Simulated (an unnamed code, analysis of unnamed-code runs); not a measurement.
**Core levels around La_B in MgB2C2 (Pnnm)**

Aim: core-level binding energies of the atoms next to La_B in MgB2C2 (Pnnm), against far atoms. Model: a cell of 60 host atoms with 1 B taken out and 1 La put in, relaxed beforehand.

Method: plane-wave PAW DFT, PBEsol; single point of a charged defect supercell with a full core hole on one atom; PAW set soft_1, in the unnamed code.

### 1. The starting structure

The cell holds 60 atoms: 12 Mg, 23 B, 24 C and 1 La. Cell: a = 8.528 Å, b = 8.528 Å, c = 8.298 Å, α = 90.0°, β = 90.0°, γ = 65.6°. It derives from MgB2C2 (space group Pnnm). Nearest the centre at fractional (0.307, 0.423, 0.500): La25 at 1.30 Å, C57 at 1.69 Å, C37 at 1.74 Å, C35 at 2.11 Å, Mg44 at 2.22 Å, Mg24 at 2.38 Å, Mg21 at 2.68 Å, B51 at 2.72 Å. The cell carries charge −1.

The cell's shortest repeat is 8.3 Å.

### 2. A core hole on one atom

The cell is charged (−1), so each hole is a run of its own, at one more unit of charge.

core.qm1_M1.Mg_a/input.yaml reads:

```yaml
crystal:
  lattice:
    - [4.61713647, 7.17054466, 0.0]
    - [-4.61713647, 7.17054466, 0.0]
    - [0.0, 0.0, 8.29776874]
  atoms:
    - { symbol: Mg, position: [-0.00426417119, 0.51457201039, 0.16726216287] }
    - { symbol: Mg, position: [0.50012766575, -0.00108115204, 0.16977931328] }
    - { symbol: Mg_a, position: [-0.00527624605, 0.01028534807, 0.00068743028] }
    - { symbol: Mg, position: [0.50320868548, 0.49714832179, -0.00281815994] }
    - { symbol: B, position: [0.30782166116, 0.42881618178, 0.16140223447] }
    - { symbol: B, position: [0.80799128588, 0.92011759408, 0.16303913055] }
    - { symbol: B, position: [0.191893554, 0.08010896942, 0.16932226425] }
    - { symbol: B, position: [0.69151154662, 0.58312749276, 0.16838875522] }
    - { symbol: B, position: [0.41953859337, 0.80852426164, 0.00094646835] }
    - { symbol: B, position: [0.92416715118, 0.31657734302, 0.00205216559] }
    - { symbol: B, position: [0.08303746732, 0.69947867805, -0.00093677214] }
    - { symbol: B, position: [0.5730948102, 0.18981788846, -0.0012551227] }
    - { symbol: C, position: [0.00218714452, 0.22914294289, 0.16934947246] }
    - { symbol: C, position: [0.49797100368, 0.72051088566, 0.16772588941] }
    - { symbol: C, position: [0.5039144369, 0.28115630556, 0.16880509808] }
    - { symbol: C, position: [1.00351980332, 0.7921406843, 0.16339270768] }
    - { symbol: C, position: [0.22127703859, 0.50580434972, -0.00211790945] }
    - { symbol: C, position: [0.71472549505, -0.00277072422, -0.00130938926] }
    - { symbol: C, position: [0.27984531535, 1.00148064458, 0.00169667322] }
    - { symbol: C, position: [0.78052415765, 0.50770895298, 0.00130610948] }
    - { symbol: Mg, position: [-0.03818222277, 0.55746563011, 0.5041440815] }
    - { symbol: Mg, position: [0.56807071864, -0.08859431007, 0.50199584575] }
    - { symbol: Mg, position: [-0.01328883146, 0.01604431099, 0.3281959462] }
    - { symbol: Mg, position: [0.48913378556, 0.5039256578, 0.3346249501] }
    - { symbol: La, position: [0.30429331483, 0.27445867836, 0.46685810446] }
    - { symbol: B, position: [0.82134061345, 0.92268316481, 0.49975460822] }
    - { symbol: B, position: [0.18023537218, 0.05646504787, 0.50331963159] }
    - { symbol: B, position: [0.68368917318, 0.57061568056, 0.50262582313] }
    - { symbol: B, position: [0.41259557432, 0.8015684219, 0.33318381593] }
    - { symbol: B, position: [0.92501364226, 0.316080715, 0.33670522701] }
    - { symbol: B, position: [0.087582293, 0.70686847199, 0.32822692546] }
    - { symbol: B, position: [0.61075310602, 0.19853948788, 0.3342364579] }
    - { symbol: C, position: [-0.00126937282, 0.22055927458, 0.50288250682] }
    - { symbol: C, position: [0.48991518325, 0.71096561306, 0.50168006793] }
    - { symbol: C, position: [0.57754611824, 0.28964837116, 0.49951854885] }
    - { symbol: C, position: [1.0109280904, 0.78788190986, 0.50012104845] }
    - { symbol: C, position: [0.21638096495, 0.51957831514, 0.31745224605] }
    - { symbol: C, position: [0.72678599657, -0.00456276657, 0.33251794379] }
    - { symbol: C, position: [0.2697372024, 0.98969772198, 0.33478385512] }
    - { symbol: C, position: [0.77897686999, 0.50666701464, 0.33527108328] }
    - { symbol: Mg, position: [-0.00671331444, 0.51163352217, 0.83444754598] }
    - { symbol: Mg, position: [0.4940561671, 0.00618323273, 0.82689196317] }
    - { symbol: Mg, position: [-0.01227580582, 0.01191801161, 0.67333804559] }
    - { symbol: Mg, position: [0.46837775545, 0.50609259082, 0.6584974937] }
    - { symbol: B, position: [0.29992129966, 0.42180508382, 0.83301061441] }
    - { symbol: B, position: [0.8080461265, 0.91933500736, 0.83441091653] }
    - { symbol: B, position: [0.18946237937, 0.07796478475, 0.83506028107] }
    - { symbol: B, position: [0.68894489411, 0.57996265962, 0.83337893296] }
    - { symbol: B, position: [0.4122938471, 0.80088804233, 0.66966219922] }
    - { symbol: B, position: [0.92334515277, 0.31356225624, 0.66775307311] }
    - { symbol: B, position: [0.08716643101, 0.69921668193, 0.67033019181] }
    - { symbol: B, position: [0.60107949532, 0.19746689621, 0.6621561979] }
    - { symbol: C, position: [-0.00111559155, 0.22595405595, 0.83556774553] }
    - { symbol: C, position: [0.49550064407, 0.71767621739, 0.83433239848] }
    - { symbol: C, position: [0.49755039815, 0.27992210951, 0.82889143192] }
    - { symbol: C, position: [1.0038825781, 0.79002272832, 0.83473340411] }
    - { symbol: C, position: [0.20357015629, 0.50300816032, 0.67502794154] }
    - { symbol: C, position: [0.72522498309, -0.0054258449, 0.66567323525] }
    - { symbol: C, position: [0.27069749882, 0.99061145385, 0.66940103235] }
    - { symbol: C, position: [0.77771384893, 0.5048052197, 0.66825438916] }
basis:
  ecutwfc: 420
  xc_grid: 2
hamiltonian:
  xc: pbesol
  pseudopotentials:
    kind: paw
    core_hole: { Mg_a: "1s" }
    paw: { folder: soft_1 }
    xc_functional: pbe
kpoints:
  mp_grid: { grid: [1, 1, 1] }
magnetization:
  spin_polarized: true
  initial_magnetization: 1
  spin_locking: { lock_magnetization: hard }
scf:
  occupations: { method: fermi_dirac, width: 0.01 }
  max_iter: 60
output: {}
```

Started as:

```sh
$ dft run input.yaml --threads 4 --pin off --max-ram 7536MiB --backend cpu --events-out ev --progress --plain --runs-dir out
```

Numbers of over 12 decimals in the logs are rounded to 6 here.

Log:

```text
[... repeated set-up lines and file paths are left out, and long positions are rounded to six places ...]
Engine: dft, aarch64-unknown-linux-gnu
Pseudopotentials: kind: paw
Pseudopotential: Mg, paw, valence charge 10, recommended cutoff 420 eV (normal), soft_1/Mg.paw
Pseudopotential: Mg_a, paw, valence charge 11, recommended cutoff 420 eV (normal), soft_1/Mg.paw, 1s core hole on 1 atom (core spin parallel to the valence's): core energy change +1665.677650 eV an atom, in the total energy; [...]
Pseudopotential: B, paw, valence charge 3, recommended cutoff 420 eV (normal), soft_1/B.paw
Pseudopotential: C, paw, valence charge 4, recommended cutoff 420 eV (normal), soft_1/C.paw
Pseudopotential: La, paw, valence charge 11, recommended cutoff 420 eV (normal), soft_1/La.paw
Several datasets of one element share the cell: Mg, Mg_a
Functional definition: PBEsol
  exchange = pbesol_x
  correlation = pbesol_c
Crystal: 60 atoms, lattice volume = 549.435 Å³
Basis set: ecut = 420 eV, 10723 PW (Γ), exchange–correlation on 120×120×120 points (8 copies of the dense FFT grid, shifted against one another)
Bands: 209, of which v1, the nominal top of the filled ones, is band 149 counted from 1 (148 counted from 0)
Symmetry: 1 space group operations
Space group: P1 (ITA 1), of the structure as read, at distance tolerance 8.2e-5 Å
Magnetic group: BNS 1.1 (UNI 1), of the structure as read, at distance tolerance 8.2e-5 Å
k-points: 1
Non-local potential: Mg, projectors of the file, l = 0: 3, l = 1: 2, l = 2: 1
Non-local potential: Mg_a, projectors of the file, l = 0: 3, l = 1: 2, l = 2: 1
Non-local potential: B, projectors of the file, l = 0: 2, l = 1: 2, l = 2: 1
Non-local potential: C, projectors of the file, l = 0: 2, l = 1: 2, l = 2: 1
Non-local potential: La, projectors of the file, l = 0: 3, l = 1: 2, l = 2: 2, l = 3: 3
PAW form: soft (Blöchl's): semilocal exchange-correlation on the pseudo side does not see the compensation charge
PAW frozen core: Mg, regenerated for the run's functional, and the local potential with it (the file was generated under x = pbe(κ = 0.804, μ = 0.219515), c = pbe(β = 0.066725))
PAW frozen core: Mg_a, regenerated for the run's functional, and the local potential with it (the file was generated under x = pbe(κ = 0.804, μ = 0.219515), c = pbe(β = 0.066725))
PAW frozen core: B, regenerated for the run's functional, and the local potential with it (the file was generated under x = pbe(κ = 0.804, μ = 0.219515), c = pbe(β = 0.066725))
PAW frozen core: C, regenerated for the run's functional, and the local potential with it (the file was generated under x = pbe(κ = 0.804, μ = 0.219515), c = pbe(β = 0.066725))
PAW frozen core: La, regenerated for the run's functional, and the local potential with it (the file was generated under x = pbe(κ = 0.804, μ = 0.219515), c = pbe(β = 0.066725))
PAW one-centre angular grid: Mg, 110 points (default); XC on 64 Gauss nodes
PAW one-centre angular grid: Mg_a, 110 points (default); XC on its mesh's 2469 points in the sphere
PAW one-centre angular grid: B, 110 points (default); XC on 64 Gauss nodes
PAW one-centre angular grid: C, 110 points (default); XC on 64 Gauss nodes
PAW one-centre angular grid: La, 590 points (default); XC on 64 Gauss nodes
Initial density: superposition of atomic densities (chi_scale 0.1, normalization cell, long waves kept (reshape's long-wave potential 0.14 eV rms))
Starting moments: Σ|m| = 1 μB on 60 of 60 sites
Initial wavefunctions: pseudopotential atomic-orbital guess
Functional: x = pbesol(κ = 0.804, μ = 0.123457), c = pbesol(β = 0.046)
SCF iter   1: F=—  HF=-37273.773274 eV  |F-HF|=—  |Δ(HF+E_count)|=         —  Δρ=5.45e-2 (↑5.45e-2 ↓5.38e-2)  dr2=9.74e1  dr2_m=1.21e-1  M=1.000 μB ∫|m|=1.029 μB  β_m=0.30  ethr=3.10e-3  ⟨swp⟩=7.0  Hψ=1890  notcnv=0  defer=14
preconditioner: auto → Resta (q_TF=auto, 2.462 Å⁻¹)  ε∞=4.4  [insulator: Δε(μ)=0.294 eV  Ē_g=12.180 eV  σ=0.010 eV  W_gap=1.00  n_scr=148 (ndim 8)  ℏωp=22.3 eV  f_vac=0.000  D(μ)=0.00/eV (n_scr^D=0)  ε∞_Penn≈4.4]
spin=Collinear: Resta preconditioning applied to the charge; magnetization (m = ρ↑ − ρ↓) channel mixes plain (no charge-response kernel on spin).
SCF iter   2: F=—  HF=-37256.149466 eV  |F-HF|=—  |Δ(HF+E_count)|=    1.76e1  Δρ=3.52e-2 (↑3.44e-2 ↓3.52e-2)  dr2=3.72e1  dr2_m=1.85e-2  M=1.000 μB ∫|m|=1.022 μB  β_m=0.52  ethr=3.10e-3  ⟨swp⟩=3.0  Hψ=695  notcnv=0  defer=110
SCF iter   3: F=—  HF=-37244.822336 eV  |F-HF|=—  |Δ(HF+E_count)|=    1.13e1  Δρ=1.03e-2 (↑1.03e-2 ↓9.69e-3)  dr2=3.14e0  dr2_m=1.25e-2  M=1.000 μB ∫|m|=1.120 μB  β_m=0.56  ethr=3.10e-3  ⟨swp⟩=5.0  Hψ=533  notcnv=0  defer=110
SCF iter   4: F=—  HF=-37243.998286 eV  |F-HF|=—  |Δ(HF+E_count)|=   8.24e-1  Δρ=3.32e-3 (↑3.32e-3 ↓3.18e-3)  dr2=2.82e-1  dr2_m=3.88e-3  M=1.000 μB ∫|m|=1.189 μB  β_m=0.63  ethr=1.06e-3  ⟨swp⟩=2.0  Hψ=592  notcnv=0  defer=110
SCF iter   5: F=—  HF=-37243.951306 eV  |F-HF|=—  |Δ(HF+E_count)|=   4.70e-2  Δρ=1.21e-3 (↑1.21e-3 ↓1.17e-3)  dr2=3.82e-2  dr2_m=5.34e-4  M=1.000 μB ∫|m|=1.231 μB  β_m=0.77  ethr=9.49e-5  ⟨swp⟩=3.0  Hψ=501  notcnv=0  defer=110
SCF iter   6: F=—  HF=-37243.954278 eV  |F-HF|=—  |Δ(HF+E_count)|=   2.97e-3  Δρ=4.11e-4 (↑4.11e-4 ↓3.99e-4)  dr2=5.47e-3  dr2_m=1.94e-5  M=1.000 μB ∫|m|=1.254 μB  β_m=0.80  ethr=1.29e-5  ⟨swp⟩=3.0  Hψ=524  notcnv=0  defer=110
SCF iter   7: F=—  HF=-37243.954921 eV  |F-HF|=—  |Δ(HF+E_count)|=   6.43e-4  Δρ=1.39e-4 (↑1.36e-4 ↓1.39e-4)  dr2=6.44e-4  dr2_m=1.59e-6  M=1.000 μB ∫|m|=1.262 μB  β_m=0.83  ethr=1.84e-6  ⟨swp⟩=2.0  Hψ=488  notcnv=0  defer=110
SCF iter   8: F=—  HF=-37243.955007 eV  |F-HF|=—  |Δ(HF+E_count)|=   8.62e-5  Δρ=4.77e-5 (↑4.77e-5 ↓4.53e-5)  dr2=6.35e-5  dr2_m=4.00e-7  M=1.000 μB ∫|m|=1.264 μB  β_m=0.86  ethr=2.17e-7  ⟨swp⟩=2.0  Hψ=473  notcnv=0  defer=110
SCF iter   9: F=—  HF=-37243.955226 eV  |F-HF|=—  |Δ(HF+E_count)|=   2.19e-4  Δρ=1.68e-5 (↑1.68e-5 ↓1.62e-5)  dr2=9.34e-6  dr2_m=5.12e-8  M=1.000 μB ∫|m|=1.265 μB  β_m=0.83  ethr=2.14e-8  ⟨swp⟩=2.0  Hψ=596  notcnv=0  defer=110
SCF iter  10: F=—  HF=-37243.955227 eV  |F-HF|=—  |Δ(HF+E_count)|=   2.74e-7  Δρ=5.48e-6 (↑5.48e-6 ↓5.26e-6)  dr2=8.40e-7  dr2_m=3.13e-9  M=1.000 μB ∫|m|=1.265 μB  β_m=0.83  ethr=3.15e-9  ⟨swp⟩=3.0  Hψ=509  notcnv=0  defer=110
SCF iter  11: F=—  HF=-37243.955227 eV  |F-HF|=—  |Δ(HF+E_count)|=   7.42e-8  Δρ=1.52e-6 (↑1.52e-6 ↓1.49e-6)  dr2=5.90e-8  dr2_m=5.10e-10  M=1.000 μB ∫|m|=1.265 μB  β_m=0.89  ethr=3.37e-11  ⟨swp⟩=2.0  Hψ=895  notcnv=0
SCF iter  12: F=-37243.955227 eV  HF=-37243.955227 eV  |F-HF|=4.08e-9  |Δ(HF+E_count)|=   2.32e-8  Δρ=5.64e-7 (↑5.64e-7 ↓5.50e-7)  dr2=1.01e-8  dr2_m=3.22e-11  M=1.000 μB ∫|m|=1.265 μB  ethr=1.99e-11  ⟨swp⟩=2.0  Hψ=719  notcnv=0
SCF 1 converged in 12 iterations: F = -37243.955227 eV  dr2 = 1.01e-8
  greatest PAW one-centre occupation: 1.001 electrons in one spin orbital (limit 2), on the Mg atom at site 2 (counted from 0), in its partial waves of l = 1
SCF converged after 12 iterations
Stability checked in part: among states of this total moment the steps that led to this state did not find it unstable. No probe was made; neither looks for a lower state of another moment (fixed_total_moment; see scf.lower_state_search)
Magnetization: 1.0000 μB (149.0000 up, 148.0000 down)
Absolute magnetization: 1.2957 μB (∫|ρ↑−ρ↓|, with the PAW one-centre terms)
Spin contamination: 0.0039 ħ² per cell (⟨S²⟩ above its minimum at these occupations)
Per-site moments (μB) at R_I (Å): [(0.00201981, 0.937244), (0.00306714, 0.953526), (0.017667, 0.938299), [... 57 left out ...]
Free energy (F): -37243.955227 eV
Harris-Foulkes:  -37243.955227 eV  (|F-HF|=4.08e-9)
Internal energy: -37243.955227 eV  (E = F + TS)
E sigma→0 (E₀):  -37243.955227 eV
Fermi energy:    9.911888 (↑ 10.026896, ↓ 9.689526) eV
--- Per-component energies (eV) ---
  E_band       = -3667.839453
  E_kinetic    = 4307.491807
  E_local      = -23350.017324  (includes V_loc(G=0)·N_el)
  E_nonlocal   = 2971.024508
  E_hartree    = 7957.327700
  E_xc         = -2359.309554
  E_vxc        = -2867.279562  (∫ρ·V_xc dr)
  E_paw        = -12661.141125  (= ΣΔE_a)
  E_vpaw       = -643.714173  (= ΣTr[D̂ρ^β])
  E_aug_tail   = 0.001259  (compensation charges beyond the density's cutoff)
  E_ewald      = -15776.671433
  E_core_change = 1667.338934  (= ΣΔE_core)
  E_smearing   = -0.000000  (= −TS)
  E_closure    = 0.000000  (closes the sum)
  Σ components = -37243.955227   (vs F -37243.955227, Δ=0.00e0)
```

It took 7.4 s on 4 threads of Arm Neoverse V1, shared host; peak memory 0.98 GiB.

### 3. The other atoms

The same input with the label on another atom. Differences of total energies between atoms of one element are shifts of the binding energy; the hole's own image term cancels, but its interaction with the images of the charged defect depends on where it sits, and is left in.

```csv
atom,shell,distance (Å),shift from the farthest atom (eV),time
C57,1s,1.69,-0.95,7.4 s
C35,1s,2.11,-1.20,7.4 s
C20,1s,5.92,+0.00,7.4 s
Mg44,1s,2.22,-0.63,7.3 s
Mg24,1s,2.38,-0.63,7.2 s
Mg3,1s,6.19,+0.00,7.4 s
```

### 4. Outcome

```
shift of C 1s on C35, 2.1 Å from the centre   : -1.20 eV
shift of C 1s on C57, 1.7 Å from the centre   : -0.95 eV
shift of Mg 1s on Mg24, 2.4 Å from the centre : -0.63 eV
shift of Mg 1s on Mg44, 2.2 Å from the centre : -0.63 eV
```

In words: The largest shift is -1.20 eV, on C35: a lower binding energy, as for an atom that has gained charge or whose hole is screened by the defect's electrons. Total-energy differences hold the final-state screening. The far atom is only some ångströms off, so it stands for the bulk roughly; holes see their images. What this leaves open: sampling at the zone centre alone can move energies of charged and open-shell states by tenths of an eV or more in cells of this size; the images are only 8.3 Å apart; PBEsol makes the gap too small and tends to spread out bound carriers; spin–orbit coupling, which can matter with heavy atoms, is left out.

[Logs are printed without paths, hosts, clocks, repeated set-up lines and the standing remarks that a program may print on its own settings, such as how far it seeks lower states.]

[Hosts, paths, dates, database ids (printed as entryN), source tags and the programs' standing remarks are cut or masked in the printed files.]

[For some hosts the program warned that the k-mesh of the response run may be too coarse for force constants and the static dielectric constant; such warnings are not shown here.]
